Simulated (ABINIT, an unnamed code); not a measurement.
# KSc2F7 (Cmmm): changed settings of a GW run in ABINIT

A base run on KSc2F7 (Cmmm), then changed inputs.

Method: PBEsol and many-body steps on it, plane waves, in ABINIT 10.8.3.

### Step 1. Starting point

It takes space group Cmmm (No. 65, orthorhombic). Conventional cell: a = 6.544 Å, b = 10.590 Å, c = 4.048 Å, α = 90.00°, β = 90.00°, γ = 90.00°. K has 10 F at 2.82 to 3.14 Å nearest. Nearest to Sc lie 7 F at 2.03 to 2.12 Å. Nearest to F lie 2 Sc at 2.03 Å and 1 K at 3.14 Å. Nearest to F lie 2 Sc at 2.10 to 2.12 Å and 2 K at 2.82 Å. F has 2 Sc at 2.05 Å nearest. Farther neighbours and most contacts between anions are not listed.

The cell and positions are those that the Materials Project relaxed with its own functionals (PBE, PBE+U or r2SCAN), kept fixed.

### Step 2. Screening, 2×2×4 mesh, 169 bands, screening to 141.5 eV

This step: ABINIT 10.8.3; RPA screening on PBEsol, plane waves, norm-conserving pseudopotentials.

The RPA dielectric matrix is built and inverted for each q.

The input, run.abi:

```
acell 3*1.0 Angstrom
rprim 
  3.272067975100 -5.294810533200 0.000000000000
  3.272067975100 5.294810533200 0.000000000000
  0.000000000000 0.000000000000 4.048344840000
ntypat 3
znucl 19 21 9
natom 10
typat 1 2 2 3 3 3 3 3 3 3
xred 
  0.000000000000 0.000000000000 0.000000000000
  0.306578570000 0.693421430000 0.500000000000
  0.693421430000 0.306578570000 0.500000000000
  0.296803150000 0.703196850000 0.000000000000
  0.703196850000 0.296803150000 0.000000000000
  0.333230630000 0.045284620000 0.500000000000
  0.666769370000 0.954715380000 0.500000000000
  0.045284620000 0.333230630000 0.500000000000
  0.954715380000 0.666769370000 0.500000000000
  0.500000000000 0.500000000000 0.500000000000
pp_dirpath "pseudos"
pseudos "K.upf, Sc.upf, F.upf"
ecut 36
ngkpt 2 2 4
nshiftk 1
shiftk 0 0 0
kptopt 1
chksymbreak 0
istwfk *1
occopt 1
irdwfk 1
optdriver 3
nband 169
ecuteps 5.2
inclvkb 2
awtr 1
symchi 1
indata_prefix "in"
outdata_prefix "out"
tmpdata_prefix "tmp"
```

On the command line:

```
OMP_NUM_THREADS=1 mpirun -n 4 abinit run.abi > log
```

What it wrote:

```text
.Version 10.8.3 of ABINIT. v10.8.2 released Aug 2026.

 Symmetries : space group Cm m m (# 65); Bravais oC (1-face-center ortho.)
[... echo of the input left out ...]
== DATASET  1 ==================================================================
-   mpi_nproc: 4, omp_nthreads: 1 (-1 if OMP is not activated)

--- !DatasetInfo
iteration_state: {dtset: 1, }
dimensions: {natom: 10, nkpt: 9, mband: 169, nsppol: 1, nspinor: 1, nspden: 1, mpw: 9820, }
cutoff_energies: {ecut:  36.0, pawecutdg:  -1.0, }
electrons: {nelect:   8.00000000E+01, charge:   0.00000000E+00, occopt:   1.00000000E+00, tsmear:   1.00000000E-02, }

 SCREENING: Calculation of the susceptibility and dielectric matrices

 Based on a program developped by R.W. Godby, V. Olevano, G. Onida, and L. Reining.
 Incorporated in ABINIT by V. Olevano, G.-M. Rignanese, and M. Torrent.
.Using double precision arithmetic ; gwpc =  8

[... cell and pseudopotentials left out ...]
--------------------------------------------------------------------------------

 ==== K-mesh for the wavefunctions ====
 Number of points in the irreducible wedge :     9
[... list of points left out ...]
 Together with  8 symmetry operations and time-reversal symmetry
 yields    16 points in the full Brillouin Zone.

 ==== Q-mesh for the screening function ====
 Number of points in the irreducible wedge :     9
[... list of points left out ...]
 Together with  8 symmetry operations and time-reversal symmetry
 yields    16 points in the full Brillouin Zone.

 setmesh: FFT mesh size selected  =    40x   40x   30
          total number of points  =        48000

 vcoul_init : cutoff-mode = AUXILIARY_FUNCTION
 q-points for optical limit:   1
     1)      0.000010    0.000020    0.000030

- screening: taking advantage of time-reversal symmetry
- Maximum band index for partially occupied states nbvw = 40
- Remaining bands to be divided among processors   nbcw = 129
- Number of bands treated by each node ~32

 Number of electrons calculated from density =   80.0000; Expected =   80.0000
 average of density, n =  0.084511
 r_s =    1.4136
 omega_plasma =   28.0422 [eV]

 calculating chi0 at frequencies [eV] :
  1    0.000000E+00    0.000000E+00
  2    0.000000E+00    2.804221E+01

--------------------------------------------------------------------------------
  q-point number  1        q = ( 0.000000, 0.000000, 0.000000) [r.l.u.]
--------------------------------------------------------------------------------
[... chi0 elements left out ...]
 For q-point:  0.000010 0.000020 0.000030
  dielectric constant =   2.3165
  dielectric constant without local fields =   2.4839

  Average fulfillment of the sum rule on Im[epsilon] for q-point    1 :     45.79  [%]
[... wings left out ...]
  q-point number  2        q = ( 0.500000, 0.000000, 0.000000) [r.l.u.]
--------------------------------------------------------------------------------
[... chi0 elements left out ...]
  Average fulfillment of the sum rule on Im[epsilon] for q-point    2 :     51.85  [%]

 [... 7 further q-points ...]
```

The job ended after 5.1 min (4 MPI ranks of Arm Neoverse V1, shared host; peak memory 3 GiB).

Numbers from this step:

| Item | Value |
| --- | --- |
| ε∞ with local fields, on this mesh, along the program's q direction | 2.317 |
| the same without local fields | 2.484 |
| plasma frequency | 28.04 eV |
| plane waves in the screening matrix | 531 |

Local fields lower ε∞ by 7 %. On a Γ-centred mesh this coarse the value itself is usually too large, while a short band sum pulls it down.

### Step 3. Base

The self-energy is evaluated for the states that the input lists, and the levels follow from it, in one-shot runs by the linearised quasiparticle equation.

This step: G0W0 on PBEsol, plane waves, norm-conserving pseudopotentials.

run.abi: that of step 2 with these lines changed.

```diff
@@ -31,8 +31,17 @@
 irdwfk 1
-optdriver 3
+optdriver 4
 nband 169
+gwcalctyp 0
+ecutsigx 36
+symsigma 1
+nkptgw 2
+kptgw 
+  0.0000000000 0.0000000000 0.0000000000
+  0.5000000000 0.5000000000 0.0000000000
+bdgw 
+  39 42
+  39 42
 ecuteps 5.2
-inclvkb 2
-awtr 1
-symchi 1
+irdscr 1
+ppmodel 1
 indata_prefix "in"
```

What it wrote:

```text
.Version 10.8.3 of ABINIT. v10.8.2 released Aug 2026.

 Symmetries : space group Cm m m (# 65); Bravais oC (1-face-center ortho.)
[... echo of the input left out ...]
== DATASET  1 ==================================================================
-   mpi_nproc: 4, omp_nthreads: 1 (-1 if OMP is not activated)

--- !DatasetInfo
iteration_state: {dtset: 1, }
dimensions: {natom: 10, nkpt: 9, mband: 169, nsppol: 1, nspinor: 1, nspden: 1, mpw: 9820, }
cutoff_energies: {ecut:  36.0, pawecutdg:  -1.0, }
electrons: {nelect:   8.00000000E+01, charge:   0.00000000E+00, occopt:   1.00000000E+00, tsmear:   1.00000000E-02, }

 SIGMA: Calculation of the GW corrections

 Based on a program developped by R.W. Godby, V. Olevano, G. Onida, and L. Reining.
 Incorporated in ABINIT by V. Olevano, G.-M. Rignanese, and M. Torrent.
.Using double precision arithmetic ; gwpc =  8

[... cell and pseudopotentials left out ...]
--------------------------------------------------------------------------------

 ==== K-mesh for the wavefunctions ====
 Number of points in the irreducible wedge :     9
[... list of points left out ...]
 Together with  8 symmetry operations and time-reversal symmetry
 yields    16 points in the full Brillouin Zone.

 ==== Q-mesh for screening function ====
 Number of points in the irreducible wedge :     9
[... list of points left out ...]
 Together with  8 symmetry operations and time-reversal symmetry
 yields    16 points in the full Brillouin Zone.

 vcoul_init : cutoff-mode = AUXILIARY_FUNCTION
 q-points for optical limit:   1
     1)      0.000010    0.000020    0.000030
 setmesh: FFT mesh size selected  =    60x   60x   45
          total number of points  =       162000

 Number of electrons calculated from density =   80.0000; Expected =   80.0000
 average of density, n =  0.084511
 r_s =    1.4136
 omega_plasma =   28.0422 [eV]

 === KS Band Gaps ===
  >>>> For spin  1
   Minimum direct gap =   5.8924 [eV], located at k-point      :   0.5000  0.5000  0.0000
   Fundamental gap    =   5.8668 [eV], Top of valence bands at :   0.0000  0.0000  0.0000
                                       Bottom of conduction at :   0.5000  0.5000  0.0000
 SIGMA fundamental parameters:
 PLASMON POLE MODEL  1
 number of plane-waves for SigmaX                 9727
 number of plane-waves for SigmaC and W            531
 number of plane-waves for wavefunctions          9727
 number of bands                                   169
 number of independent spin polarizations            1
 number of spinorial components                      1
 number of k-points in IBZ                           9
 number of q-points in IBZ                           9
 number of symmetry operations                       8
 number of k-points in BZ                           16
 number of q-points in BZ                           16
 number of frequencies for dSigma/dE                 9
 frequency step for dSigma/dE [eV]                0.25
 number of omega for Sigma on real axis              0
 max omega for Sigma on real axis  [eV]           0.00
 zcut for avoiding poles [eV]                     0.10

 EPSILON^-1 parameters (SCR file):
 dimension of the eps^-1 matrix on file            531
 dimension of the eps^-1 matrix used               531
 number of plane-waves for wavefunctions          9727
 number of bands                                   169
 number of q-points in IBZ                           9
 number of frequencies                               2
 number of real frequencies                          1
 number of imag frequencies                          1

 matrix elements of self-energy operator (all in [eV])

 Perturbative Calculation

--- !SelfEnergy_ee
iteration_state: {dtset: 1, }
kpoint     : [   0.000,    0.000,    0.000, ]
spin       : 1
KS_gap     :    6.111
QP_gap     :   11.088
Delta_QP_KS:    4.976
data: !SigmaeeData |
     Band     E0 <VxcDFT>   SigX SigC(E0)      Z dSigC/dE  Sig(E)    E-E0       E
       39   0.120 -22.925 -30.393   5.488   0.805  -0.242 -24.519  -1.594  -1.475
       40   0.209 -23.048 -30.401   5.432   0.804  -0.244 -24.593  -1.545  -1.336
       41   6.320 -17.961  -9.492  -4.347   0.833  -0.201 -14.529   3.432   9.752
       42   6.443 -18.346 -10.054  -4.199   0.830  -0.204 -14.948   3.398   9.841

--- !SelfEnergy_ee
iteration_state: {dtset: 1, }
kpoint     : [   0.500,    0.500,    0.000, ]
spin       : 1
KS_gap     :    5.892
QP_gap     :   10.793
Delta_QP_KS:    4.900
data: !SigmaeeData |
     Band     E0 <VxcDFT>   SigX SigC(E0)      Z dSigC/dE  Sig(E)    E-E0       E
       39   0.162 -22.893 -30.275   5.444   0.805  -0.242 -24.454  -1.561  -1.400
       40   0.183 -22.816 -30.341   5.549   0.802  -0.246 -24.401  -1.585  -1.401
       41   6.076 -17.530  -9.351  -4.216   0.837  -0.195 -14.215   3.316   9.391
       42   6.337 -18.004  -9.503  -4.363   0.832  -0.202 -14.560   3.443   9.781

== END DATASET(S) ==============================================================
================================================================================

 -outvars: echo values of variables after computation  --------
           etotal      0.0000000000E+00
            nband         169
             nkpt           9
          spgroup          65
 [... the other variables as echoed above ...]

 Calculation completed.
```

It took 47 s on 4 MPI ranks; peak memory 2.3 GiB; 3.1 min of CPU time.

Numbers from this step:

| Quantity | Value |
| --- | --- |
| G0W0 gap on the points computed | 10.73 eV |
| starting gap on the mesh | 5.867 eV |
| k of the valence top | 0, 0, 0 |
| k of the conduction bottom | 0.5, 0.5, 0 |
| Z at the valence top | 0.804 |
| Z at the conduction bottom | 0.837 |
| least direct G0W0 gap on the computed points | 10.79 eV |

The gap on the mesh goes from 5.87 eV to 10.73 eV, a correction of +4.86 eV.

### Step 4. Screening cutoff above the file's

run.abi: that of step 3 with these lines changed.

```diff
@@ -43,3 +43,3 @@
   39 42
-ecuteps 5.2
+ecuteps 20.8
 irdscr 1
@@ -49 +49,2 @@
 tmpdata_prefix "tmp"
+gwmem 10
```

What it wrote:

```text
.Version 10.8.3 of ABINIT. v10.8.2 released Aug 2026.

 Symmetries : space group Cm m m (# 65); Bravais oC (1-face-center ortho.)
[... echo of the input left out ...]
== DATASET  1 ==================================================================
-   mpi_nproc: 4, omp_nthreads: 1 (-1 if OMP is not activated)

--- !DatasetInfo
iteration_state: {dtset: 1, }
dimensions: {natom: 10, nkpt: 9, mband: 169, nsppol: 1, nspinor: 1, nspden: 1, mpw: 9820, }
cutoff_energies: {ecut:  36.0, pawecutdg:  -1.0, }
electrons: {nelect:   8.00000000E+01, charge:   0.00000000E+00, occopt:   1.00000000E+00, tsmear:   1.00000000E-02, }

 SIGMA: Calculation of the GW corrections

 Based on a program developped by R.W. Godby, V. Olevano, G. Onida, and L. Reining.
 Incorporated in ABINIT by V. Olevano, G.-M. Rignanese, and M. Torrent.
.Using double precision arithmetic ; gwpc =  8

[... cell and pseudopotentials left out ...]
--------------------------------------------------------------------------------

 ==== K-mesh for the wavefunctions ====
 Number of points in the irreducible wedge :     9
[... list of points left out ...]
 Together with  8 symmetry operations and time-reversal symmetry
 yields    16 points in the full Brillouin Zone.

 ==== Q-mesh for screening function ====
 Number of points in the irreducible wedge :     9
[... list of points left out ...]
 Together with  8 symmetry operations and time-reversal symmetry
 yields    16 points in the full Brillouin Zone.

 vcoul_init : cutoff-mode = AUXILIARY_FUNCTION
 q-points for optical limit:   1
     1)      0.000010    0.000020    0.000030
 setmesh: FFT mesh size selected  =    60x   60x   45
          total number of points  =       162000

 Number of electrons calculated from density =   80.0000; Expected =   80.0000
[...]
number of omega for Sigma on real axis              0
 max omega for Sigma on real axis  [eV]           0.00
 zcut for avoiding poles [eV]                     0.10

 EPSILON^-1 parameters (SCR file):
 dimension of the eps^-1 matrix on file            531
 dimension of the eps^-1 matrix used               531
 number of plane-waves for wavefunctions          9727
 number of bands                                   169
 number of q-points in IBZ                           9
 number of frequencies                               2
 number of real frequencies                          1
 number of imag frequencies                          1

 matrix elements of self-energy operator (all in [eV])

 Perturbative Calculation

--- !SelfEnergy_ee
iteration_state: {dtset: 1, }
kpoint     : [   0.000,    0.000,    0.000, ]
spin       : 1
KS_gap     :    6.111
QP_gap     :   11.088
Delta_QP_KS:    4.976
data: !SigmaeeData |
     Band     E0 <VxcDFT>   SigX SigC(E0)      Z dSigC/dE  Sig(E)    E-E0       E
       39   0.120 -22.925 -30.393   5.488   0.805  -0.242 -24.519  -1.594  -1.475
       40   0.209 -23.048 -30.401   5.432   0.804  -0.244 -24.593  -1.545  -1.336
       41   6.320 -17.961  -9.492  -4.347   0.833  -0.201 -14.529   3.432   9.752
[...]
--- !SelfEnergy_ee
iteration_state: {dtset: 1, }
kpoint     : [   0.500,    0.500,    0.000, ]
spin       : 1
KS_gap     :    5.892
QP_gap     :   10.793
Delta_QP_KS:    4.900
data: !SigmaeeData |
     Band     E0 <VxcDFT>   SigX SigC(E0)      Z dSigC/dE  Sig(E)    E-E0       E
[...]
41   6.076 -17.530  -9.351  -4.216   0.837  -0.195 -14.215   3.316   9.391
       42   6.337 -18.004  -9.503  -4.363   0.832  -0.202 -14.560   3.443   9.781

== END DATASET(S) ==============================================================
================================================================================

 -outvars: echo values of variables after computation  --------
           etotal      0.0000000000E+00
            nband         169
             nkpt           9
          spgroup          65
 [... the other variables as echoed above ...]

 Calculation completed.
```

Elapsed: 48 s, on 4 MPI ranks; peak memory 1.3 GiB; 3.2 min of CPU time.

The run ended normally, though the input holds a fault or crude settings.

The fault put into this input: screening cutoff above the file's. It printed a gap of 10.73 eV, the value of the sound run: the program fell back on what its files hold, so an unchanged gap is no proof of convergence.

### Step 5. Side by side

Times are wall times on 4 MPI ranks of Arm Neoverse V1, shared host, good to a factor of about two. A run's time includes the screening step that it read.

```
 run   mesh  bands  screening cutoff (eV)  DFT gap (eV)  gap on the mesh (eV)  direct (eV)  ε∞ used     time
base  2×2×4    169                  141.5         5.867                10.727       10.791     2.32  5.9 min
```

### Step 6. What came out

* base: 10.727 eV
* known limits: not at the basis limit; coarse k mesh

In words: Bands and cutoff are finite, so the gap is not at the basis limit. The miss can reach some tenths of an eV and take either sign; the mesh is an error of its own. In the G0W0 run levels were corrected at 2 k points alone, so a gap called «on the mesh» is the least over those, and an edge elsewhere would be missed. The 2×2×4 mesh is coarse for this cell, which bears on the long-range parts of exchange and screening.

[Paths, hosts, dates, memory and timing lines, banners, echoed tables and standing remarks are left out of the program output.]

[Logs are printed without paths, hosts, clocks, repeated set-up lines and the standing remarks that a program may print on its own settings, such as how far it seeks lower states.]

[Runs of the session that timed out or met a known fault of the program may be left out.]

[Hosts, paths, dates, database ids (printed as entryN), source tags and the programs' standing remarks are cut or masked in the printed files.]

[G0W0 gaps are taken among the corrected bands and points alone; a level outside them can change the order at an edge.]

[Where the unnamed code stands beside ABINIT at settings called matched, ABINIT's density can come from a denser mesh and the files from another edition; pairs whose starting gaps differed by over 0.03 eV were left out, so agreement reads better than it is.]
